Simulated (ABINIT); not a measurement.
## CuCl (R3m): a self-consistent loop beyond G0W0, cycle by cycle

Wanted: G0W0 and self-consistent gaps of CuCl (R3m), with the cost of the cycles.

Calculated with ABINIT 10.8.3; LDA and many-body steps on it, plane waves.

Most raw output is cut from this account.

In doubt: a PseudoDojo file used here is known to give poor structures and forces, which bears on pressures, cells, forces and phonons.

## (1) The starting structure

Symmetry: R3m, No. 160, trigonal system. Conventional cell: a = 3.834 Å, b = 3.834 Å, c = 9.206 Å, α = 90.00°, β = 90.00°, γ = 120.00°. Cu has 4 Cl at 2.32 to 2.38 Å nearest. Cl has 4 Cu at 2.32 to 2.38 Å nearest. Farther neighbours and most contacts between anions are not listed.

The cell and positions are those that the Materials Project relaxed with its own functionals (PBE, PBE+U or r2SCAN), kept fixed. This is not the form that CuCl usually takes at ambient conditions.

## (2) Empty states on the mesh, 4×4×4 mesh, 39 bands

This step: ABINIT 10.8.3; DFT, LDA, plane waves, norm-conserving pseudopotentials.

The sums over transitions need many empty states on a uniform mesh; this step solves for them.

Input file run.abi:

```
acell 3*1.0 Angstrom
rprim 
  1.917158992637 1.106872260478 3.068559507900
  -1.917158992637 1.106872260478 3.068559507900
  -0.000000000000 -2.213744520957 3.068559507900
ntypat 2
znucl 29 17
natom 2
typat 1 2
xred 
  0.987294000000 0.987294000000 0.987294000000
  0.245706000000 0.245706000000 0.245706000000
pp_dirpath "pseudos"
pseudos "Cu.upf, Cl.upf"
ecut 38
ngkpt 4 4 4
nshiftk 1
shiftk 0 0 0
kptopt 1
chksymbreak 0
iscf -2
irdden 1
istwfk *1
nband 39
nbdbuf 4
tolwfr 1e-09
nstep 60
prtvol 0
indata_prefix "in"
outdata_prefix "out"
tmpdata_prefix "tmp"
```

Launch:

```console
$ OMP_NUM_THREADS=1 mpirun -n 8 abinit run.abi > log
```

Wall time 6.4 s (8 MPI ranks of Arm Neoverse V1, shared host); peak memory 0.48 GiB.

This step gave:

```
gap                                                           : 0.3954 eV
k of the valence top                                          : 0, 0, 0
k of the conduction bottom                                    : 0, 0, 0
least direct gap                                              : 0.3954 eV
k points computed                                             : 13
lowest point of the top converged band, above the valence top : 31.09 eV
```

On this mesh the gap is 0.395 eV.

The density comes from a self-consistent run that is not shown.

## (3) Screening, 4×4×4 mesh, 35 bands, screening to 87.1 eV

The RPA dielectric matrix is built and inverted for each q.

This step: RPA screening on LDA, plane waves, norm-conserving pseudopotentials.

Changes to run.abi since step 2:

```diff
@@ -20,10 +20,11 @@
 chksymbreak 0
-iscf -2
-irdden 1
 istwfk *1
-nband 39
-nbdbuf 4
-tolwfr 1e-09
-nstep 60
-prtvol 0
+occopt 1
+irdwfk 1
+optdriver 3
+nband 35
+ecuteps 3.2
+inclvkb 2
+awtr 1
+symchi 1
 indata_prefix "in"
```

The job ended after 6.3 s (8 MPI ranks; peak memory 0.99 GiB; 50 s of CPU time).

This step gave:

* ε∞ with local fields, on this mesh, along the program's q direction: 23.85
* the same without local fields: 24.30
* plasma frequency: 30.29 eV
* plane waves in the screening matrix: 65

Local fields lower ε∞ by 2 %. On a Γ-centred mesh this coarse the value itself is usually too large, while a short band sum pulls it down.

## (4) G0W0

The self-energy is evaluated for the states that the input lists, and the levels follow from it, in one-shot runs by the linearised quasiparticle equation.

This step: G0W0 on LDA, plane waves, norm-conserving pseudopotentials.

Changes to run.abi since step 3:

```diff
@@ -23,8 +23,15 @@
 irdwfk 1
-optdriver 3
+optdriver 4
 nband 35
+gwcalctyp 0
+ecutsigx 38
+symsigma 1
+nkptgw 1
+kptgw 
+  0.0000000000 0.0000000000 0.0000000000
+bdgw 
+  12 16
 ecuteps 3.2
-inclvkb 2
-awtr 1
-symchi 1
+irdscr 1
+ppmodel 1
 indata_prefix "in"
```

It took 2.6 s on 8 MPI ranks; peak memory 0.13 GiB.

This step gave:

- G0W0 gap on the points computed: 1.748 eV
- starting gap on the mesh: 0.3954 eV
- k of the valence top: 0, 0, 0
- k of the conduction bottom: 0, 0, 0
- Z at the valence top: 0.737
- Z at the conduction bottom: 0.808
- least direct G0W0 gap on the computed points: 1.748 eV

The gap on the mesh goes from 0.40 eV to 1.75 eV, a correction of +1.35 eV.

## (5) QSGW, cycle 1

This step: QSGW on LDA, plane waves, norm-conserving pseudopotentials.

Changes to run.abi since step 4:

```diff
@@ -25,10 +25,34 @@
 nband 35
-gwcalctyp 0
+gwcalctyp 28
 ecutsigx 38
-symsigma 1
-nkptgw 1
+symsigma 0
+nkptgw 13
 kptgw 
   0.0000000000 0.0000000000 0.0000000000
+  0.2500000000 0.0000000000 0.0000000000
+  0.5000000000 0.0000000000 0.0000000000
+  0.2500000000 0.2500000000 0.0000000000
+  0.5000000000 0.2500000000 0.0000000000
+  -0.2500000000 0.2500000000 0.0000000000
+  0.5000000000 0.5000000000 0.0000000000
+  0.2500000000 0.2500000000 0.2500000000
+  0.5000000000 0.2500000000 0.2500000000
+  -0.2500000000 0.2500000000 0.2500000000
+  0.5000000000 0.5000000000 0.2500000000
+  -0.2500000000 0.5000000000 0.2500000000
+  0.5000000000 0.5000000000 0.5000000000
 bdgw 
-  12 16
+  6 20
+  6 20
+  6 20
+  6 20
+  6 20
+  6 20
+  6 20
+  6 20
+  6 20
+  6 20
+  6 20
+  6 20
+  6 20
 ecuteps 3.2
@@ -36,2 +60,3 @@
 ppmodel 1
+rhoqpmix 0.3
 indata_prefix "in"
```

Run time: 40 s. Hardware: 8 MPI ranks; peak memory 2.4 GiB.

This step gave:

```yaml
quasiparticle_gap_on_the_mesh: 2.113 eV
gap_of_the_density_functional_on_the_mesh: 0.3954 eV
k_of_the_valence_top: 0, 0, 0
k_of_the_conduction_bottom: 0, 0, 0
z_at_the_valence_top: 1
z_at_the_conduction_bottom: 1
least_direct_quasiparticle_gap_on_the_computed_points: 2.113 eV
```

Against G0W0 in ABINIT (4×4×4 mesh, 35 bands, screening to 87.1 eV, Godby-Needs plasmon pole), the gap moves by +0.365 eV.

## (6) Screening, 4×4×4 mesh, 35 bands, screening to 87.1 eV

This step: RPA screening on LDA, plane waves, norm-conserving pseudopotentials.

Input file run.abi:

```
acell 3*1.0 Angstrom
rprim 
  1.917158992637 1.106872260478 3.068559507900
  -1.917158992637 1.106872260478 3.068559507900
  -0.000000000000 -2.213744520957 3.068559507900
ntypat 2
znucl 29 17
natom 2
typat 1 2
xred 
  0.987294000000 0.987294000000 0.987294000000
  0.245706000000 0.245706000000 0.245706000000
pp_dirpath "pseudos"
pseudos "Cu.upf, Cl.upf"
ecut 38
ngkpt 4 4 4
nshiftk 1
shiftk 0 0 0
kptopt 1
chksymbreak 0
istwfk *1
occopt 1
irdwfk 1
optdriver 3
nband 35
ecuteps 3.2
inclvkb 2
awtr 1
symchi 1
gwcalctyp 28
mbpt_sciss 1.974 eV
nqptdm 1
qptdm 
  0 0 0
indata_prefix "in"
outdata_prefix "out"
tmpdata_prefix "tmp"
```

Elapsed: 3 s, on 8 MPI ranks; peak memory 0.13 GiB; 23 s of CPU time.

This step gave:

* ε∞ with local fields, on this mesh, along the program's q direction: 7.465
* the same without local fields: 7.754
* plasma frequency: 30.29 eV
* plane waves in the screening matrix: 65

This screening uses the functional's bands under a rigid shift, the mean opening of the cycle before.

## (7) Screening, 4×4×4 mesh, 35 bands, screening to 87.1 eV

This step: RPA screening on LDA from quasiparticle energies and orbitals, plane waves, norm-conserving pseudopotentials.

Changes to run.abi since step 6:

```diff
@@ -29,7 +29,18 @@
 symchi 1
+irdqps 1
 gwcalctyp 28
-mbpt_sciss 1.974 eV
-nqptdm 1
+nqptdm 12
 qptdm 
-  0 0 0
+  0.2500000000 0.0000000000 0.0000000000
+  0.5000000000 0.0000000000 0.0000000000
+  0.2500000000 0.2500000000 0.0000000000
+  0.5000000000 0.2500000000 0.0000000000
+  -0.2500000000 0.2500000000 0.0000000000
+  0.5000000000 0.5000000000 0.0000000000
+  0.2500000000 0.2500000000 0.2500000000
+  0.5000000000 0.2500000000 0.2500000000
+  -0.2500000000 0.2500000000 0.2500000000
+  0.5000000000 0.5000000000 0.2500000000
+  -0.2500000000 0.5000000000 0.2500000000
+  0.5000000000 0.5000000000 0.5000000000
 indata_prefix "in"
```

Input file mrgscr.stdin:

```
2
merged
q0_SCR
out_SCR
1
```

Launch:

```console
$ OMP_NUM_THREADS=1 mpirun -n 8 abinit run.abi > log; mrgscr < mrgscr.stdin
```

Wall time 5.7 s (8 MPI ranks); peak memory 0.93 GiB.

Numbers from this step:

* plasma frequency: 30.29 eV
* plane waves in the screening matrix: 65

This screening reads the quasiparticle levels of the cycle before.

## (8) QSGW, cycle 2

The corrected levels of the last cycle go back in.

This step: QSGW on LDA, plane waves, norm-conserving pseudopotentials.

Changes to run.abi since step 7:

```diff
@@ -23,12 +23,10 @@
 irdwfk 1
-optdriver 3
+optdriver 4
 nband 35
-ecuteps 3.2
-inclvkb 2
-awtr 1
-symchi 1
-irdqps 1
 gwcalctyp 28
-nqptdm 12
-qptdm 
+ecutsigx 38
+symsigma 0
+nkptgw 13
+kptgw 
+  0.0000000000 0.0000000000 0.0000000000
   0.2500000000 0.0000000000 0.0000000000
@@ -45,2 +43,21 @@
   0.5000000000 0.5000000000 0.5000000000
+bdgw 
+  6 20
+  6 20
+  6 20
+  6 20
+  6 20
+  6 20
+  6 20
+  6 20
+  6 20
+  6 20
+  6 20
+  6 20
+  6 20
+ecuteps 3.2
+irdscr 1
+ppmodel 1
+irdqps 1
+rhoqpmix 0.3
 indata_prefix "in"
```

Launch:

```console
$ OMP_NUM_THREADS=1 mpirun -n 8 abinit run.abi > log
```

It took 39 s on 8 MPI ranks; peak memory 2.4 GiB; 5.2 min of CPU time.

This step gave:

* quasiparticle gap on the mesh: 2.969 eV
* gap of the density functional on the mesh: 0.3954 eV
* k of the valence top: 0, 0, 0
* k of the conduction bottom: 0, 0, 0
* least direct quasiparticle gap on the computed points: 2.969 eV

Against the cycle before, the gap moves by +0.856 eV.

## (9) Screening, 4×4×4 mesh, 35 bands, screening to 87.1 eV

This step: RPA screening on LDA, plane waves, norm-conserving pseudopotentials.

Input file run.abi:

```
acell 3*1.0 Angstrom
rprim 
  1.917158992637 1.106872260478 3.068559507900
  -1.917158992637 1.106872260478 3.068559507900
  -0.000000000000 -2.213744520957 3.068559507900
ntypat 2
znucl 29 17
natom 2
typat 1 2
xred 
  0.987294000000 0.987294000000 0.987294000000
  0.245706000000 0.245706000000 0.245706000000
pp_dirpath "pseudos"
pseudos "Cu.upf, Cl.upf"
ecut 38
ngkpt 4 4 4
nshiftk 1
shiftk 0 0 0
kptopt 1
chksymbreak 0
istwfk *1
occopt 1
irdwfk 1
optdriver 3
nband 35
ecuteps 3.2
inclvkb 2
awtr 1
symchi 1
gwcalctyp 28
mbpt_sciss 2.864 eV
nqptdm 1
qptdm 
  0 0 0
indata_prefix "in"
outdata_prefix "out"
tmpdata_prefix "tmp"
```

The job ended after 3 s (8 MPI ranks; peak memory 0.5 GiB; 24 s of CPU time).

Numbers from this step:

```
ε∞ with local fields, on this mesh, along the program's q direction : 6.246
the same without local fields                                       : 6.514
plasma frequency                                                    : 30.29 eV
plane waves in the screening matrix                                 : 65
```

This screening uses the functional's bands under a rigid shift, the mean opening of the cycle before.

## (10) Screening, 4×4×4 mesh, 35 bands, screening to 87.1 eV

This step: RPA screening on LDA from quasiparticle energies and orbitals, plane waves, norm-conserving pseudopotentials.

Changes to run.abi since step 9:

```diff
@@ -29,7 +29,18 @@
 symchi 1
+irdqps 1
 gwcalctyp 28
-mbpt_sciss 2.864 eV
-nqptdm 1
+nqptdm 12
 qptdm 
-  0 0 0
+  0.2500000000 0.0000000000 0.0000000000
+  0.5000000000 0.0000000000 0.0000000000
+  0.2500000000 0.2500000000 0.0000000000
+  0.5000000000 0.2500000000 0.0000000000
+  -0.2500000000 0.2500000000 0.0000000000
+  0.5000000000 0.5000000000 0.0000000000
+  0.2500000000 0.2500000000 0.2500000000
+  0.5000000000 0.2500000000 0.2500000000
+  -0.2500000000 0.2500000000 0.2500000000
+  0.5000000000 0.5000000000 0.2500000000
+  -0.2500000000 0.5000000000 0.2500000000
+  0.5000000000 0.5000000000 0.5000000000
 indata_prefix "in"
```

mrgscr.stdin is that of step 7.

Launch:

```console
$ OMP_NUM_THREADS=1 mpirun -n 8 abinit run.abi > log; mrgscr < mrgscr.stdin
```

Run time: 5.6 s. Hardware: 8 MPI ranks; peak memory 0.93 GiB; 44 s of CPU time.

Numbers from this step:

- plasma frequency: 30.29 eV
- plane waves in the screening matrix: 65

This screening reads the quasiparticle levels of the cycle before.

## (11) QSGW, cycle 3

This step: QSGW on LDA, plane waves, norm-conserving pseudopotentials.

Changes to run.abi since step 10:

```diff
@@ -23,12 +23,10 @@
 irdwfk 1
-optdriver 3
+optdriver 4
 nband 35
-ecuteps 3.2
-inclvkb 2
-awtr 1
-symchi 1
-irdqps 1
 gwcalctyp 28
-nqptdm 12
-qptdm 
+ecutsigx 38
+symsigma 0
+nkptgw 13
+kptgw 
+  0.0000000000 0.0000000000 0.0000000000
   0.2500000000 0.0000000000 0.0000000000
@@ -45,2 +43,21 @@
   0.5000000000 0.5000000000 0.5000000000
+bdgw 
+  6 20
+  6 20
+  6 20
+  6 20
+  6 20
+  6 20
+  6 20
+  6 20
+  6 20
+  6 20
+  6 20
+  6 20
+  6 20
+ecuteps 3.2
+irdscr 1
+ppmodel 1
+irdqps 1
+rhoqpmix 0.3
 indata_prefix "in"
```

Launch:

```console
$ OMP_NUM_THREADS=1 mpirun -n 8 abinit run.abi > log
```

Run time: 40 s. Hardware: 8 MPI ranks; peak memory 2.4 GiB; 5.3 min of CPU time.

Numbers from this step:

- quasiparticle gap on the mesh: 3.196 eV
- gap of the density functional on the mesh: 0.3954 eV
- k of the valence top: 0, 0, 0
- k of the conduction bottom: 0, 0, 0
- least direct quasiparticle gap on the computed points: 3.196 eV

Against the cycle before, the gap moves by +0.227 eV.

## (12) Screening, 4×4×4 mesh, 35 bands, screening to 87.1 eV

This step: RPA screening on LDA, plane waves, norm-conserving pseudopotentials.

Input file run.abi:

```
acell 3*1.0 Angstrom
rprim 
  1.917158992637 1.106872260478 3.068559507900
  -1.917158992637 1.106872260478 3.068559507900
  -0.000000000000 -2.213744520957 3.068559507900
ntypat 2
znucl 29 17
natom 2
typat 1 2
xred 
  0.987294000000 0.987294000000 0.987294000000
  0.245706000000 0.245706000000 0.245706000000
pp_dirpath "pseudos"
pseudos "Cu.upf, Cl.upf"
ecut 38
ngkpt 4 4 4
nshiftk 1
shiftk 0 0 0
kptopt 1
chksymbreak 0
istwfk *1
occopt 1
irdwfk 1
optdriver 3
nband 35
ecuteps 3.2
inclvkb 2
awtr 1
symchi 1
gwcalctyp 28
mbpt_sciss 3.102 eV
nqptdm 1
qptdm 
  0 0 0
indata_prefix "in"
outdata_prefix "out"
tmpdata_prefix "tmp"
```

It took 3 s on 8 MPI ranks; peak memory 0.13 GiB; 23 s of CPU time.

This step gave:

```
ε∞ with local fields, on this mesh, along the program's q direction : 6.010
the same without local fields                                       : 6.272
plasma frequency                                                    : 30.29 eV
plane waves in the screening matrix                                 : 65
```

This screening uses the functional's bands under a rigid shift, the mean opening of the cycle before.

## (13) Screening, 4×4×4 mesh, 35 bands, screening to 87.1 eV

This step: RPA screening on LDA from quasiparticle energies and orbitals, plane waves, norm-conserving pseudopotentials.

Changes to run.abi since step 12:

```diff
@@ -29,7 +29,18 @@
 symchi 1
+irdqps 1
 gwcalctyp 28
-mbpt_sciss 3.102 eV
-nqptdm 1
+nqptdm 12
 qptdm 
-  0 0 0
+  0.2500000000 0.0000000000 0.0000000000
+  0.5000000000 0.0000000000 0.0000000000
+  0.2500000000 0.2500000000 0.0000000000
+  0.5000000000 0.2500000000 0.0000000000
+  -0.2500000000 0.2500000000 0.0000000000
+  0.5000000000 0.5000000000 0.0000000000
+  0.2500000000 0.2500000000 0.2500000000
+  0.5000000000 0.2500000000 0.2500000000
+  -0.2500000000 0.2500000000 0.2500000000
+  0.5000000000 0.5000000000 0.2500000000
+  -0.2500000000 0.5000000000 0.2500000000
+  0.5000000000 0.5000000000 0.5000000000
 indata_prefix "in"
```

mrgscr.stdin is that of step 10.

Launch:

```console
$ OMP_NUM_THREADS=1 mpirun -n 8 abinit run.abi > log; mrgscr < mrgscr.stdin
```

It took 5.5 s on 8 MPI ranks; peak memory 0.93 GiB.

This step gave:

| Quantity | Value |
| --- | --- |
| plasma frequency | 30.29 eV |
| plane waves in the screening matrix | 65 |

This screening reads the quasiparticle levels of the cycle before.

## (14) QSGW, cycle 4

This step: QSGW on LDA, plane waves, norm-conserving pseudopotentials.

Changes to run.abi since step 13:

```diff
@@ -23,12 +23,10 @@
 irdwfk 1
-optdriver 3
+optdriver 4
 nband 35
-ecuteps 3.2
-inclvkb 2
-awtr 1
-symchi 1
-irdqps 1
 gwcalctyp 28
-nqptdm 12
-qptdm 
+ecutsigx 38
+symsigma 0
+nkptgw 13
+kptgw 
+  0.0000000000 0.0000000000 0.0000000000
   0.2500000000 0.0000000000 0.0000000000
@@ -45,2 +43,21 @@
   0.5000000000 0.5000000000 0.5000000000
+bdgw 
+  6 20
+  6 20
+  6 20
+  6 20
+  6 20
+  6 20
+  6 20
+  6 20
+  6 20
+  6 20
+  6 20
+  6 20
+  6 20
+ecuteps 3.2
+irdscr 1
+ppmodel 1
+irdqps 1
+rhoqpmix 0.3
 indata_prefix "in"
```

Launch:

```console
$ OMP_NUM_THREADS=1 mpirun -n 8 abinit run.abi > log
```

The job ended after 39 s (8 MPI ranks; peak memory 2.4 GiB; 5.2 min of CPU time).

Numbers from this step:

```yaml
quasiparticle_gap_on_the_mesh: 3.162 eV
gap_of_the_density_functional_on_the_mesh: 0.3954 eV
k_of_the_valence_top: 0, 0, 0
k_of_the_conduction_bottom: 0, 0, 0
least_direct_quasiparticle_gap_on_the_computed_points: 3.162 eV
```

Against the cycle before, the gap moves by −0.034 eV.

## (15) Screening, 4×4×4 mesh, 35 bands, screening to 87.1 eV

This step: RPA screening on LDA, plane waves, norm-conserving pseudopotentials.

Input file run.abi:

```
acell 3*1.0 Angstrom
rprim 
  1.917158992637 1.106872260478 3.068559507900
  -1.917158992637 1.106872260478 3.068559507900
  -0.000000000000 -2.213744520957 3.068559507900
ntypat 2
znucl 29 17
natom 2
typat 1 2
xred 
  0.987294000000 0.987294000000 0.987294000000
  0.245706000000 0.245706000000 0.245706000000
pp_dirpath "pseudos"
pseudos "Cu.upf, Cl.upf"
ecut 38
ngkpt 4 4 4
nshiftk 1
shiftk 0 0 0
kptopt 1
chksymbreak 0
istwfk *1
occopt 1
irdwfk 1
optdriver 3
nband 35
ecuteps 3.2
inclvkb 2
awtr 1
symchi 1
gwcalctyp 28
mbpt_sciss 3.075 eV
nqptdm 1
qptdm 
  0 0 0
indata_prefix "in"
outdata_prefix "out"
tmpdata_prefix "tmp"
```

The job ended after 3 s (8 MPI ranks; peak memory 0.51 GiB).

Numbers from this step:

```yaml
eps_infinity_with_local_fields_on_this_mesh_along_the_program_s_q_direction: 6.035
the_same_without_local_fields: 6.298
plasma_frequency: 30.29 eV
plane_waves_in_the_screening_matrix: 65
```

This screening uses the functional's bands under a rigid shift, the mean opening of the cycle before.

## (16) Screening, 4×4×4 mesh, 35 bands, screening to 87.1 eV

This step: RPA screening on LDA from quasiparticle energies and orbitals, plane waves, norm-conserving pseudopotentials.

Changes to run.abi since step 15:

```diff
@@ -29,7 +29,18 @@
 symchi 1
+irdqps 1
 gwcalctyp 28
-mbpt_sciss 3.075 eV
-nqptdm 1
+nqptdm 12
 qptdm 
-  0 0 0
+  0.2500000000 0.0000000000 0.0000000000
+  0.5000000000 0.0000000000 0.0000000000
+  0.2500000000 0.2500000000 0.0000000000
+  0.5000000000 0.2500000000 0.0000000000
+  -0.2500000000 0.2500000000 0.0000000000
+  0.5000000000 0.5000000000 0.0000000000
+  0.2500000000 0.2500000000 0.2500000000
+  0.5000000000 0.2500000000 0.2500000000
+  -0.2500000000 0.2500000000 0.2500000000
+  0.5000000000 0.5000000000 0.2500000000
+  -0.2500000000 0.5000000000 0.2500000000
+  0.5000000000 0.5000000000 0.5000000000
 indata_prefix "in"
```

mrgscr.stdin is that of step 13.

Launch:

```console
$ OMP_NUM_THREADS=1 mpirun -n 8 abinit run.abi > log; mrgscr < mrgscr.stdin
```

Wall time 5.5 s (8 MPI ranks); peak memory 0.93 GiB; 43 s of CPU time.

Numbers from this step:

| Item | Value |
| --- | --- |
| plasma frequency | 30.29 eV |
| plane waves in the screening matrix | 65 |

This screening reads the quasiparticle levels of the cycle before.

## (17) QSGW, cycle 5

This step: QSGW on LDA, plane waves, norm-conserving pseudopotentials.

Changes to run.abi since step 16:

```diff
@@ -23,12 +23,10 @@
 irdwfk 1
-optdriver 3
+optdriver 4
 nband 35
-ecuteps 3.2
-inclvkb 2
-awtr 1
-symchi 1
-irdqps 1
 gwcalctyp 28
-nqptdm 12
-qptdm 
+ecutsigx 38
+symsigma 0
+nkptgw 13
+kptgw 
+  0.0000000000 0.0000000000 0.0000000000
   0.2500000000 0.0000000000 0.0000000000
@@ -45,2 +43,21 @@
   0.5000000000 0.5000000000 0.5000000000
+bdgw 
+  6 20
+  6 20
+  6 20
+  6 20
+  6 20
+  6 20
+  6 20
+  6 20
+  6 20
+  6 20
+  6 20
+  6 20
+  6 20
+ecuteps 3.2
+irdscr 1
+ppmodel 1
+irdqps 1
+rhoqpmix 0.3
 indata_prefix "in"
```

Launch:

```console
$ OMP_NUM_THREADS=1 mpirun -n 8 abinit run.abi > log
```

Wall time 39 s (8 MPI ranks); peak memory 2.4 GiB; 5.2 min of CPU time.

This step gave:

- quasiparticle gap on the mesh: 3.060 eV
- gap of the density functional on the mesh: 0.3954 eV
- k of the valence top: 0, 0, 0
- k of the conduction bottom: 0, 0, 0
- least direct quasiparticle gap on the computed points: 3.060 eV

Against the cycle before, the gap moves by −0.102 eV.

(Continued in part 2 of 2.)

[Paths, hosts, dates, memory and timing lines, banners, echoed tables and standing remarks are left out of the program output.]

[Logs are printed without paths, hosts, clocks, repeated set-up lines and the standing remarks that a program may print on its own settings, such as how far it seeks lower states.]

[Runs of the session that timed out or met a known fault of the program may be left out.]

[Hosts, paths, dates, database ids (printed as entryN), source tags and the programs' standing remarks are cut or masked in the printed files.]

[G0W0 gaps are taken among the corrected bands and points alone; a level outside them can change the order at an edge.]

[Where the unnamed code stands beside ABINIT at settings called matched, ABINIT's density can come from a denser mesh and the files from another edition; pairs whose starting gaps differed by over 0.03 eV were left out, so agreement reads better than it is.]
